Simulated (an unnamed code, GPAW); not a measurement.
# Optical response of a layer of CdCl2 (model structure)

Wanted: the polarisability per area and the absorbance of a CdCl2 (model structure) sheet. The structure is a model built here, which may or may not match a known phase. The cell is first relaxed with the unnamed code.

Program: GPAW 26.7.0. Level of theory: DFT, PBE, plane-wave PAW (GPAW data sets), scalar-relativistic, RPA, optical limit. Results are calculated unless marked as measured.

## (1) Set-up

The cell holds 3 atoms: 1 Cd and 2 Cl. Cell: a = 3.925 Å, b = 3.925 Å, c = 29.459 Å, α = 90.0°, β = 90.0°, γ = 90.0°. All Zn replaced by Cd in a single layer of ZnCl2. Vacuum lies along c. The height across the vacuum is the one that the program set for its solve, not the one typed.

## (2) Relaxation

The structure was built or cut out here, so it is relaxed before any spectrum is computed.

This step: DFT, PBE, plane-wave PAW, default files, scalar-relativistic, relaxation (unnamed code).

The input, input.yaml:

```yaml
crystal:
  lattice:
    - [3.92472393, 0.0, 0.0]
    - [0.0, 3.92472393, 0.0]
    - [0.0, 0.0, 18.6675]
  atoms:
    - { symbol: Cd, position: [0.0, 0.0, 0.5] }
    - { symbol: Cl, position: [0.5, 0.0, 0.57578716] }
    - { symbol: Cl, position: [0.0, 0.5, 0.42421284] }
  periodic: [true, true, false]
kpoints:
  mp_grid: { grid: [6, 6, 1] }
scf:
  occupations: { method: fermi_dirac, width: 0.05 }
hamiltonian:
  xc: pbe
output:
  forces: true
  stress: true
  write_density: true
  write_potential: true
  elf: true
  volumetric_format: npy
relax:
  f_tol: 0.02
  max_steps: 50
  cell: {}
```

Run with:

```console
dft run input.yaml --threads 1 --pin off --max-ram 4096MiB --backend cpu --events-out ev --progress --plain --runs-dir out
```

Numbers of over 12 decimals in the logs are rounded to 6 here.

The log of the run:

```text
Warning: crystal.periodic: the lattice vector that does not repeat stood 0.000° off the slab's normal, 18.668 Å along it as the deck builds it. The run solves the slab on a vector along the normal, 29.459 Å long, with every atom where it was (on the deck's vector they left 15.84 Å outside them, and the widest stretch free of ions among them is 1.41 Å). A fractional position that the run reports is one of the run's ce [...]
crystal.periodic: the lattice vector that does not repeat stood 0.000° off the slab's normal, 18.668 Å along it as the deck builds it. The run solves the slab on a vector along the normal, 29.459 Å long, with every atom where it was (on the deck's vector they left 15.84 Å outside them, and the widest stretch free of ions among them is 1.41 Å). A fractional position that the run reports is one of the run's cell, which [...]
Engine: dft, aarch64-unknown-linux-gnu
Pseudopotentials: kind: paw
Pseudopotential: Cd, paw, valence charge 20, recommended cutoff 420 eV (normal), Cd.paw
Pseudopotential: Cl, paw, valence charge 7, recommended cutoff 420 eV (normal), Cl.paw
Functional definition: PBE
  parameter kappa = 0.804
  parameter beta = 0.066725
  exchange = pbe_x(kappa = kappa, mu = beta*pi^2/3)
  correlation = pbe_c(beta = beta)
Crystal: 3 atoms, lattice volume = 453.771 Å³
Basis set: ecut = 420 eV, 8963 PW (Γ), exchange–correlation on 54×54×400 points (8 copies of the dense FFT grid, shifted against one another)
Bands: 21, of which v1, the nominal top of the filled ones, is band 17 counted from 1 (16 counted from 0)
Symmetry: 8 space group operations
Space group: P-4m2 (ITA 115), of the structure as read, at distance tolerance 7.7e-5 Å
k-points: 10 of 36
Non-local potential: Cd, projectors of the file, l = 0: 3, l = 1: 2, l = 2: 2, l = 3: 1
Non-local potential: Cl, projectors of the file, l = 0: 2, l = 1: 2, l = 2: 2
PAW form: soft (Blöchl's): semilocal exchange-correlation on the pseudo side does not see the compensation charge
PAW one-centre angular grid: Cd, 590 points (default); XC on 64 Gauss nodes
PAW one-centre angular grid: Cl, 110 points (default); XC on 64 Gauss nodes
Initial density: superposition of atomic densities (neutral atoms: chi_scale 0, normalization atom), corrected by the library's trained network
Initial wavefunctions: pseudopotential atomic-orbital guess
Functional: x = pbe(κ = 0.804, μ = 0.219515), c = pbe(β = 0.066725)
SCF iter   1: F=—  HF=-10416.495396 eV  |F-HF|=—  |Δ(HF+E_count)|=         —  Δρ=3.71e-4  dr2=1.79e-3  ethr=1.77e-3  ⟨swp⟩=12.7  Hψ=1631  notcnv=0
preconditioner: auto → Resta (q_TF=auto, 1.771 Å⁻¹)  ε∞=1.5  [insulator: Δε(μ)=3.976 eV  Ē_g=12.382 eV  σ=0.050 eV  W_gap=1.00  n_scr=44 (ndim 8)  ℏωp=8.9 eV  f_vac=0.797  D(μ)=0.00/eV (n_scr^D=0)  ε∞_Penn≈1.5  vacuum switching on, ρ_ref=1.1e-2 e/Å³]
SCF iter   2: F=—  HF=-10416.497553 eV  |F-HF|=—  |Δ(HF+E_count)|=   2.16e-3  Δρ=2.53e-4  dr2=5.77e-4  ethr=5.26e-6  ⟨swp⟩=3.4  Hψ=621  notcnv=0
SCF iter   3: F=—  HF=-10416.497702 eV  |F-HF|=—  |Δ(HF+E_count)|=   1.49e-4  Δρ=9.49e-5  dr2=6.88e-5  ethr=1.70e-6  ⟨swp⟩=2.1  Hψ=315  notcnv=0
SCF iter   4: F=—  HF=-10416.498104 eV  |F-HF|=—  |Δ(HF+E_count)|=   4.02e-4  Δρ=4.27e-5  dr2=1.01e-5  ethr=2.02e-7  ⟨swp⟩=3.0  Hψ=445  notcnv=0
SCF iter   5: F=—  HF=-10416.498112 eV  |F-HF|=—  |Δ(HF+E_count)|=   8.48e-6  Δρ=1.23e-5  dr2=1.49e-6  ethr=2.98e-8  ⟨swp⟩=2.6  Hψ=410  notcnv=0
SCF iter   6: F=-10416.498112 eV  HF=-10416.498112 eV  |F-HF|=4.07e-8  |Δ(HF+E_count)|=   1.95e-7  Δρ=3.64e-6  dr2=5.91e-8  ethr=2.94e-10  ⟨swp⟩=11.0  Hψ=1964  notcnv=0
SCF 1 converged in 6 iterations: F = -10416.498112 eV  dr2 = 5.91e-8
  greatest PAW one-centre occupation: 1.000 electrons in one spin orbital (limit 2), on the Cd atom at site 0 (counted from 0), in its partial waves of l = 0
relax step   1: F+E_penalty+E_count = -10416.49811192 eV  Δ(F+E_penalty+E_count) = +0.000e0 eV  max|allowed force component| = 8.315e-1 eV/Å  Δτ_max = 0.0000 Å  P = +2.542 N/m  Ω = 453.771 Å³  fix = [c, alpha, beta]  reactions: c +0.000 N/m  (6 SCF iters, dr2 threshold 1.00e-7 eV, accepted)
Crystal: 3 atoms, lattice volume = 462.767 Å³
Basis set: ecut = 420 eV, 9099 PW (Γ), exchange–correlation on 54×54×400 points (8 copies of the dense FFT grid, shifted against one another)
Initial density: handed on by an earlier stage of this run
Initial wavefunctions: those handed on with the density
iter 1 solved again at ethr=5.88e-5 eV; its pass at ethr=3.10e-3 eV (dr2=2.00e-2 eV) is discarded
SCF iter   1: F=—  HF=-10416.616741 eV  |F-HF|=—  |Δ(HF+E_count)|=         —  Δρ=1.66e-3  dr2=2.04e-2  ethr=5.88e-5  ⟨swp⟩=2.0  Hψ=1464  notcnv=0
preconditioner: auto → Resta (q_TF=auto, 1.766 Å⁻¹)  ε∞=1.5  [insulator: Δε(μ)=3.718 eV  Ē_g=12.025 eV  σ=0.050 eV  W_gap=1.00  n_scr=44 (ndim 8)  ℏωp=8.8 eV  f_vac=0.793  D(μ)=0.00/eV (n_scr^D=0)  ε∞_Penn≈1.5  vacuum switching on, ρ_ref=1.0e-2 e/Å³]
SCF iter   2: F=—  HF=-10416.611345 eV  |F-HF|=—  |Δ(HF+E_count)|=   5.40e-3  Δρ=7.91e-4  dr2=1.44e-3  ethr=5.88e-5  ⟨swp⟩=2.3  Hψ=308  notcnv=0
SCF iter   3: F=—  HF=-10416.611165 eV  |F-HF|=—  |Δ(HF+E_count)|=   1.81e-4  Δρ=3.36e-4  dr2=2.69e-4  ethr=4.25e-6  ⟨swp⟩=2.7  Hψ=370  notcnv=0
SCF iter   4: F=—  HF=-10416.611287 eV  |F-HF|=—  |Δ(HF+E_count)|=   1.22e-4  Δρ=6.07e-5  dr2=1.07e-5  ethr=7.92e-7  ⟨swp⟩=2.2  Hψ=331  notcnv=0
SCF iter   5: F=—  HF=-10416.611291 eV  |F-HF|=—  |Δ(HF+E_count)|=   3.65e-6  Δρ=1.64e-5  dr2=7.54e-7  ethr=3.15e-8  ⟨swp⟩=3.2  Hψ=432  notcnv=0
SCF iter   6: F=-10416.611291 eV  HF=-10416.611291 eV  |F-HF|=1.99e-8  |Δ(HF+E_count)|=   4.36e-7  Δρ=3.90e-6  dr2=4.60e-8  ethr=8.82e-10  ⟨swp⟩=11.9  Hψ=1746  notcnv=0
SCF 2 converged in 6 iterations: F = -10416.611291 eV  dr2 = 4.60e-8
relax step   2: F+E_penalty+E_count = -10416.61129110 eV  Δ(F+E_penalty+E_count) = -1.132e-1 eV  max|allowed force component| = 4.607e-2 eV/Å  Δτ_max = 0.1003 Å  P = +0.542 N/m  Ω = 462.767 Å³  energy of the carried Pulay correction = -2.534e-4 eV  fix = [c, alpha, beta]  reactions: c +0.000 N/m  (6 SCF iters, dr2 threshold 3.00e-7 eV, accepted)
Crystal: 3 atoms, lattice volume = 468.809 Å³
Basis set: ecut = 420 eV, 9179 PW (Γ), exchange–correlation on 54×54×400 points (8 copies of the dense FFT grid, shifted against one another)
iter 1 solved again at ethr=3.41e-7 eV; its pass at ethr=3.10e-3 eV (dr2=1.16e-4 eV) is discarded
SCF iter   1: F=—  HF=-10416.616449 eV  |F-HF|=—  |Δ(HF+E_count)|=         —  Δρ=1.57e-4  dr2=1.52e-4  ethr=3.41e-7  ⟨swp⟩=4.4  Hψ=1609  notcnv=0
preconditioner: auto → Resta (q_TF=auto, 1.762 Å⁻¹)  ε∞=1.5  [insulator: Δε(μ)=3.648 eV  Ē_g=12.025 eV  σ=0.050 eV  W_gap=1.00  n_scr=44 (ndim 8)  ℏωp=8.7 eV  f_vac=0.793  D(μ)=0.00/eV (n_scr^D=0)  ε∞_Penn≈1.5  vacuum switching on, ρ_ref=1.0e-2 e/Å³]
SCF iter   2: F=—  HF=-10416.616451 eV  |F-HF|=—  |Δ(HF+E_count)|=   2.08e-6  Δρ=7.74e-5  dr2=2.70e-5  ethr=3.41e-7  ⟨swp⟩=2.0  Hψ=263  notcnv=0
SCF iter   3: F=—  HF=-10416.616456 eV  |F-HF|=—  |Δ(HF+E_count)|=   5.72e-6  Δρ=2.79e-5  dr2=5.16e-6  ethr=7.93e-8  ⟨swp⟩=2.4  Hψ=333  notcnv=0
SCF iter   4: F=-10416.616457 eV  HF=-10416.616457 eV  |F-HF|=5.22e-8  |Δ(HF+E_count)|=   3.29e-7  Δρ=8.07e-6  dr2=2.33e-7  ethr=8.82e-10  ⟨swp⟩=10.9  Hψ=1969  notcnv=0
SCF 3 converged in 4 iterations: F = -10416.616457 eV  dr2 = 2.33e-7
relax step   3: F+E_penalty+E_count = -10416.61645670 eV  Δ(F+E_penalty+E_count) = -5.166e-3 eV  max|allowed force component| = 1.099e-2 eV/Å  Δτ_max = 0.0036 Å  P = +0.312 N/m  Ω = 468.809 Å³  energy of the carried Pulay correction = -4.208e-4 eV  fix = [c, alpha, beta]  reactions: c +0.000 N/m  (4 SCF iters, dr2 threshold 3.00e-7 eV, accepted)
[...]
relax step   4: F+E_penalty+E_count = -10416.62222011 eV  Δ(F+E_penalty+E_count) = -5.763e-3 eV  max|allowed force component| = 4.986e-2 eV/Å  Δτ_max = 0.0258 Å  P = -0.015 N/m  Ω = 483.608 Å³  energy of the carried Pulay correction = -8.218e-4 eV  fix = [c, alpha, beta]  reactions: c -0.000 N/m  (6 SCF iters, dr2 threshold 1.48e-7 eV, accepted)
[...]
relax step   5: F+E_penalty+E_count = -10416.62297504 eV  Δ(F+E_penalty+E_count) = -7.549e-4 eV  max|allowed force component| = 2.612e-2 eV/Å  Δτ_max = 0.0153 Å  P = -0.040 N/m  Ω = 488.448 Å³  energy of the carried Pulay correction = -9.502e-4 eV  fix = [c, alpha, beta]  reactions: c -0.000 N/m  (5 SCF iters, dr2 threshold 1.55e-7 eV, accepted)
[...]
relax step   6: F+E_penalty+E_count = -10416.62310358 eV  Δ(F+E_penalty+E_count) = -1.285e-4 eV  max|allowed force component| = 9.269e-4 eV/Å  Δτ_max = 0.0067 Å  P = +0.008 N/m  Ω = 489.141 Å³  energy of the carried Pulay correction = -9.685e-4 eV  fix = [c, alpha, beta]  reactions: c +0.000 N/m  (5 SCF iters, dr2 threshold 4.27e-8 eV, accepted)
Basis set: ecut = 420 eV, 9611 PW (Γ), exchange–correlation on 60×60×400 points (8 copies of the dense FFT grid, shifted against one another)
Initial wavefunctions: pseudopotential atomic-orbital guess (no wavefunctions were taken with the density)
iter 1 solved again at ethr=5.65e-6 eV; its pass at ethr=3.10e-3 eV (dr2=1.92e-3 eV) is discarded
SCF iter   1: F=—  HF=-10416.623832 eV  |F-HF|=—  |Δ(HF+E_count)|=         —  Δρ=5.21e-5  dr2=2.23e-6  ethr=5.65e-6  ⟨swp⟩=4.0  Hψ=2190  notcnv=0
eigensolver tolerance schedule: the retry pair's looser diagonalisation over-reported the residual by 861.35 of it (diagonalisation noise at an unbounded share of the residual, at the tolerance the schedule requests for it); recorded, not acted on — ethr = c·dr2/N_el stays at c = 1.0e-1
preconditioner: auto → Resta (q_TF=auto, 1.749 Å⁻¹)  ε∞=1.5  [insulator: Δε(μ)=3.645 eV  Ē_g=11.988 eV  σ=0.050 eV  W_gap=1.00  n_scr=44 (ndim 8)  ℏωp=8.6 eV  f_vac=0.797  D(μ)=0.00/eV (n_scr^D=0)  ε∞_Penn≈1.5  vacuum switching on, ρ_ref=1.0e-2 e/Å³]
SCF iter   2: F=—  HF=-10416.623923 eV  |F-HF|=—  |Δ(HF+E_count)|=   9.16e-5  Δρ=2.33e-5  dr2=5.36e-7  ethr=6.55e-9  ⟨swp⟩=3.6  Hψ=521  notcnv=0
SCF iter   3: F=—  HF=-10416.623948 eV  |F-HF|=—  |Δ(HF+E_count)|=   2.44e-5  Δρ=6.66e-6  dr2=6.85e-8  ethr=1.58e-9  ⟨swp⟩=2.1  Hψ=301  notcnv=0
SCF iter   4: F=—  HF=-10416.623951 eV  |F-HF|=—  |Δ(HF+E_count)|=   3.16e-6  Δρ=1.20e-6  dr2=3.76e-9  ethr=2.01e-10  ⟨swp⟩=2.8  Hψ=397  notcnv=0
SCF iter   5: F=—  HF=-10416.623951 eV  |F-HF|=—  |Δ(HF+E_count)|=   1.70e-7  Δρ=3.74e-7  dr2=2.04e-10  ethr=1.11e-11  ⟨swp⟩=3.1  Hψ=399  notcnv=0
SCF iter   6: F=-10416.623951 eV  HF=-10416.623951 eV  |F-HF|=1.08e-9  |Δ(HF+E_count)|=   3.93e-8  Δρ=6.34e-8  dr2=1.73e-11  ethr=1.00e-12  ⟨swp⟩=10.7  Hψ=1615  notcnv=0
SCF 7 converged in 6 iterations: F = -10416.623951 eV  dr2 = 1.73e-11
relax step   7: F+E_penalty+E_count = -10416.62395106 eV  Δ(F+E_penalty+E_count) = -8.475e-4 eV  max|allowed force component| = 8.629e-4 eV/Å  Δτ_max = 0.0000 Å  P = +0.004 N/m  Ω = 489.141 Å³  fix = [c, alpha, beta]  reactions: c +0.000 N/m  stress off target by 4.50e-3 N/m on what of the cell is left free  SCF on the basis re-selected at this cell (its energy is not comparable with the rows above)  (6 SCF iters)
basis re-selected at this cell: Δ(F+E_penalty+E_count) = -8.475e-4 eV, ΔP = -0.003 N/m vs the last step (what re-selecting the basis moved, of the pressure what is left beyond the Pulay correction that the steps carried, after the strain that the cell walked since its last selection, with what the two solves' SCF thresholds leave and, on support functions, any second-order correction that the steps lacked; it is no measure of the basis error at this ecutwfc). The dense FFT grid was sized anew with the basis: this SCF ran on 30×30×200 points, the steps before it on 27×27×200, so part of this shift can come from that change (see relax.cell in the input reference). [rest of the remark cut]
WARN: The output density's exchange-correlation potential varies sharply where the density is thin. Do not read a vacuum level from v_tot or v_xc, or from such a field of the output density. On a cell that repeats whose density bears no net charge and no dipole along the vacuum's axis use v_es (v_loc + v_h of the components); under efield.dipole_correction with no amplitude use v_es + v_field, which holds any externa [...]
SCF converged after 6 iterations
Free energy (F): -10416.623951 eV
Harris-Foulkes:  -10416.623951 eV  (|F-HF|=1.08e-9)
Internal energy: -10416.623951 eV  (E = F + TS)
E sigma→0 (E₀):  -10416.623951 eV
Fermi energy:    -6.083453 eV
--- Per-component energies (eV) ---
  E_band       = -964.095560
  E_kinetic    = 824.953005
  E_local      = -43499.168685  (includes V_loc(G=0)·N_el)
  E_nonlocal   = 91.934935
  E_hartree    = 21308.701699
  E_xc         = -389.204714
  E_vxc        = -463.192692  (∫ρ·V_xc dr)
  E_paw        = -5403.217174  (= ΣΔE_a)
  E_vpaw       = -536.025758  (= ΣTr[D̂ρ^β])
  E_aug_tail   = 0.000195  (compensation charges beyond the density's cutoff)
  E_ewald      = 16649.376787
  E_smearing   = -0.000000  (= −TS)
  E_closure    = 0.000000  (closes the sum)
  Σ components = -10416.623951   (vs F -10416.623951, Δ=0.00e0)
--- Forces (eV/Å), atoms counted from 1 ---
  atom   1  Cd    -0.00000000     0.00000000     0.00000000
  atom   2  Cl     0.00000000    -0.00000000     0.00086290
  atom   3  Cl     0.00000000    -0.00000000    -0.00086290
  max |Σ_I F_I| component: 7.36e-17 eV/Å
--- 2D stress c σ (N/m, compression-positive) ---
        0.004497      -0.000000      -0.000000
       -0.000000       0.004497       0.000000
       -0.000000       0.000000       0.000000
  P = ½ c Tr σ = 0.0045 N/m
--- Band table (eV; the first three rows and the last of 10) ---
  k-point 0: bands = [... 13 lower, -8.8960, -8.2419, -7.9620, -7.9620, -4.3166, -1.9484 (-1.9484°), -0.2617, -0.2276]
  k-point 1: bands = [... 13 lower, -8.8271, -8.2948, -8.1380, -7.9679, -3.9541, -1.4574 (-1.4574°), -0.1936, -0.0165]
  k-point 2: bands = [... 13 lower, -8.6787, -8.5122, -8.3070, -7.9889, -3.4132, -0.6125 (-0.6125°), -0.1156, 0.5848]
  k-point 9: bands = [... 13 lower, -8.9932, -8.9932, -8.7547, -8.5654, -2.0253, -1.0051, -1.0051, 1.8344]
  ° read free of the cell's end (the report's vacuum.weakly_bound_levels)
--- Relaxed structure (6 steps of the walk, 6 accepted, 1 SCFs on fresh bases) ---
  F+E_penalty+E_count = -10416.62395106 eV   max|allowed force component| = 8.629e-4 eV/Å   (the final SCF, on the basis selected at the relaxed cell)
  cell:  # Å, volume = 489.1406 Å³
    - [4.074813, 0, 0]
    - [0, 4.074813, 0.0]
    - [0, 0.0, 29.4590272372]
  atoms:
    - { symbol: Cd, position: [0, 0, 0.316838] }
    - { symbol: Cl, position: [0.5, 0, 0.366519] }
    - { symbol: Cl, position: [0, 0.5, 0.267157] }
```

The job ended after 45 s (1 thread of Arm Neoverse V2, shared host; peak memory 0.54 GiB).

With the open boundary the program solves in a cell lengthened to 29.5 Å along the normal; volumes below are of that cell.

The steps of the relaxation:

```csv
step,energy less that of the first step (eV),largest force component (eV/Å),volume (Å³)
1,0.0000,0.8315,453.77
2,-0.1132,0.0461,462.77
3,-0.1183,0.0110,468.81
4,-0.1241,0.0499,483.61
5,-0.1249,0.0261,488.45
6,-0.1250,0.0009,489.14
7*,-0.1258,0.0009,489.14
```

Relaxation steps marked * repeat the geometry before them on a plane-wave basis chosen anew for their cell, so energy and pressure can jump there.

Forces are held to the 8 operations that the run works with; a distortion that breaks them can't arise in this run.

```csv
cell as run,before,after,change
a (Å),3.925,4.075,+3.8 %
b (Å),3.925,4.075,+3.8 %
```

The atoms that moved most (Å, along periodic axes as changes of fractional coordinates times the final cell, across vacuum about the mean position):

```csv
atom,dx,dy,dz,length
Cl3,0.000,0.000,-0.049,0.049
Cl2,0.000,0.000,0.049,0.049
```

Final coordinates:

```cif
data_structure
_symmetry_space_group_name_H-M 'P 1'
_symmetry_Int_Tables_number 1
_cell_length_a 4.0748
_cell_length_b 4.0748
_cell_length_c 29.4590
_cell_angle_alpha 90.000
_cell_angle_beta 90.000
_cell_angle_gamma 90.000
_cell_volume 489.14
loop_
_atom_site_label
_atom_site_type_symbol
_atom_site_fract_x
_atom_site_fract_y
_atom_site_fract_z
_atom_site_occupancy
Cd1 Cd 0.00000 0.00000 0.31684 1
Cl2 Cl 0.50000 0.00000 0.36652 1
Cl3 Cl 0.00000 0.50000 0.26716 1
```

The relaxation ends with a largest force component of 8.6e-4 eV/Å.

[end of part 1 of 2]

[Machine, clock and banner lines and Python warnings are left out of the logs.]

[Logs are printed without paths, hosts, clocks, repeated set-up lines and the standing remarks that a program may print on its own settings, such as how far it seeks lower states.]

[Hosts, paths, dates, database ids (printed as entryN), source tags and the programs' standing remarks are cut or masked in the printed files.]
